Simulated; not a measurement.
# Where H_S puts its levels in the gap of MgSc2S4 (Fd-3m), part 2 of 2

Aim: at which Fermi levels does H_S in MgSc2S4 (Fd-3m) change its charge? The model is a cell of 56 host atoms with 1 S taken out and 1 H put in.

Place-levels on PBEsol runs: charge-transition levels and formation energies with image-charge correction and potential alignment at the atomic sites.

So far: Set-up; Charge states; Placing the levels, PBEsol.

### 3. Placing the levels, PBEsol (continued)

Levels between the charges placed, in eV above the valence top:

```csv
,gap (eV),(+2/+1),(+1/0),(0/−1)
PBEsol,1.46,0.00,1.47,1.46
```

Corrections by state:

| charge | moment (μB) | image terms and alignment (eV) | band filling (eV) | ε used | over the lowest of its charge, as the program ranks them, band filling apart (eV) |
| --- | --- | --- | --- | --- | --- |
| +2 | 1.0 | -0.021 | -0.342 | 15.67 | 0.000 |
| +1 | 0.0 | -0.051 | - | 15.67 | 0.000 |
| 0 | 1.0 | 0.000 | -0.263 | - | 0.000 |
| −1 | 0.0 | 0.167 | -0.701 | 15.67 | 0.000 |
| −1 | 2.0 | 0.167 | - | 15.67 | 0.061 |

The charged structures listed were also run neutral, and place-levels reads from each pair, by the potential or the spins, how wide the charge is by which they differ; that can be the carrier of either run.

```
charge  rms radius (Å)  spread where it is widest against the cell (Å)  wide from (Å)  reading
    +2             7.4                                            4.31           1.83     wide
    +1             7.2                                            4.22           1.83     wide
    −1             7.6                                            4.42           1.83     wide
```

The neutral runs of these pairs need not share the spin of the lowest neutral state, and very wide values only mean spread over the cell.

From the program's caveats on the states, each cut to its opening words:

- charge +2 (1 μB): it parts from the run at its places by a charge that spreads by about 4.3 Å along one vector (1.8 Å or more is wide), by its potential at epsilon 6.61, taken [...]
- charge +2 (1 μB): a band-filling correction moves a carrier to the host's band edge, which changes its energy by -0.342 eV
- charge +1: it parts from the run at its places by a charge that spreads by about 4.2 Å along one vector (1.8 Å or more is wide), by its potential at epsilon 6.61, taken [...]
- charge 0 (1 μB): a band-filling correction moves a carrier to the host's band edge, which changes its energy by -0.263 eV
- charge 0 (1 μB): its displacements don't fall off away from the defect: farther atoms stand 0.01 Å off the host's places
- charge −1: it parts from the run at its places by a charge that spreads by about 4.4 Å along one vector (1.8 Å or more is wide), by its potential at epsilon 6.61, taken [...]
- charge −1: a band-filling correction moves a carrier to the host's band edge, which changes its energy by -0.701 eV
- charge −1: its displacements don't fall off away from the defect: farther atoms stand 0.013 Å off the host's places
- charge −1 (2 μB): it parts from the run at its places by a charge that spreads by about 4 Å along one vector (1.8 Å or more is wide), by its potential at epsilon 6.61, taken for [...]
- charge −1 (2 μB): its moments are held at its close (magnetization.spin_locking), by a field of 0.047 eV a Bohr magneton, and its energy and levels are of the state that this [...]

Chemical potentials of the elements' reference phases, run alike. Formation energies (elemental references), with the Fermi level at the valence top and at the conduction bottom (gap 1.46 eV):

```csv
charge,at valence top (eV),at conduction bottom (eV),correction included (eV)
+2,1.65,4.58,-0.36
+1,1.65,3.11,-0.05
0,3.12,3.12,-0.26
−1,4.58,3.12,-0.53
```

Fermi level (eV), lowest formation energy (eV) and a bar from the least value:
```
     0.00       1.65 
     0.13       1.78 ###
     0.27       1.91 #####
     0.40       2.05 ########
     0.53       2.18 ###########
     0.66       2.31 ##############
     0.80       2.45 ################
     0.93       2.58 ###################
     1.06       2.71 ######################
     1.20       2.85 #########################
     1.33       2.98 ###########################
     1.46       3.11 ##############################
```

### 4. The same at the relaxations' own k-points

The relaxations' own energies give the levels at their sampling, for comparison.

The input, levels.relax_mesh.yaml:

```yaml
host:
  run: host.relax.run
  levels_from: { run: edges.relax.run }
states: [qm1.relax.run, q0_M1.relax.run, qp1.relax.run, qp2_M1.relax.run, qm1_M2.relax.run]
chemical_potentials:
  S:
    energy: -884.879081
    dataset: "<sha256 of the dataset>"
  H:
    energy: -15.609288
    dataset: "<sha256 of the dataset>"
```

The run is started by

```console
$ dft place-levels levels.relax_mesh.yaml -- --threads 4 --pin off --max-ram 7536MiB
```

The log of the run:

```text
(+2/+1) 0.001 eV beneath the valence edge (-0.352 eV without the band-filling correction), in the valence band
[...]
formation energy of charge +2: +1.651 eV with the Fermi level at the valence edge
formation energy of charge +1: +1.650 eV with the Fermi level at the valence edge
formation energy of charge 0: +3.123 eV with the Fermi level at the valence edge
formation energy of charge -1: +4.586 eV with the Fermi level at the valence edge
  edges by pbesol of host.levels_from (edges.relax.run), its mesh sampled to repeats of 37.41 Å (the valence edge +0.132 eV and the conduction edge -0.382 eV from those of the host's own run), gap 1.464 eV; the host is sampled to repeats of 14.96 Å
[... the lines on each state left out ...]
```

Wall time 0.17 s (4 threads of Arm Neoverse V2, shared host).

Levels between neighbouring charges, in eV above the valence top:

```
                        gap (eV)  (+2/+1)  (+1/0)  (0/−1)
one point at (¼, ¼, ¼)      1.46     0.00    1.47    1.46
  a 2×2×2 shifted mesh      1.46     0.00    1.47    1.46
```

Going from one point at (¼, ¼, ¼) to a 2×2×2 shifted mesh moves formation energies against the elements by up to 0.00 eV; band-filling terms, which differ between samplings, are in these energies.

### 5. Summary of results

* gap of the host: 1.46 eV (PBEsol)
* level (plus 2/plus 1): 0.00 eV above the valence top (-0.34 eV above the valence top without the band-filling term)
* level (plus 1/0): 1.47 eV above the valence top, past the conduction bottom, not a change between lowest states (1.73 eV above the valence top without the band-filling term)
* level (0/minus 1): 1.46 eV above the valence top, at the conduction bottom, not a change between lowest states (1.90 eV above the valence top without the band-filling term)
* lowest of the charges placed, just above the valence top (0.02 eV): +1
* lowest of the charges placed, just below the conduction bottom (0.02 eV): +1
* lowest formation energy at mid-gap of the charges run, elemental references: 2.38 eV

In words: Of the charges placed (−1, 0, +1 and +2), +1 is the lowest from 0.02 eV above the valence top to 0.02 eV below the conduction bottom, a gap of 1.46 eV. States placed: +2 at 1 μB; +1 at 0 μB; 0 at 1 μB; −1 at 0 μB and 2 μB. Other spin states or structures, where not listed, weren't placed. The program finds carriers beyond a band edge of the host and adds a band-filling term at charge −1 (-0.70 eV), 0 (-0.26 eV) and +2 (-0.34 eV); steps to such a charge show no bound level, and a defect level inside a band would be read the same way. H is taken at its element; compounds, which aren't counted here, bound the chemical potentials and would shift these formation energies. Going from one point at (¼, ¼, ¼) to a 2×2×2 shifted mesh moves formation energies against the elements by up to 0.00 eV; band-filling terms, which differ between samplings, are in these energies. Limits: PBEsol makes the gap too small and tends to spread out bound carriers.

[Logs are printed without paths, hosts, clocks, repeated set-up lines and the standing remarks that a program may print on its own settings, such as how far it seeks lower states.]

[Hosts, paths, dates, database ids (printed as entryN), source tags and the programs' standing remarks are cut or masked in the printed files.]

[Where a table of states has a column of steps, it counts the stored structures, which are thinned; the runs took as many ionic steps or more.]

[A defect's name tells the site on which it was built; relaxed atoms can leave that site.]

[For some hosts the program warned that the k-mesh of the response run may be too coarse for force constants and the static dielectric constant; such warnings are not shown here.]
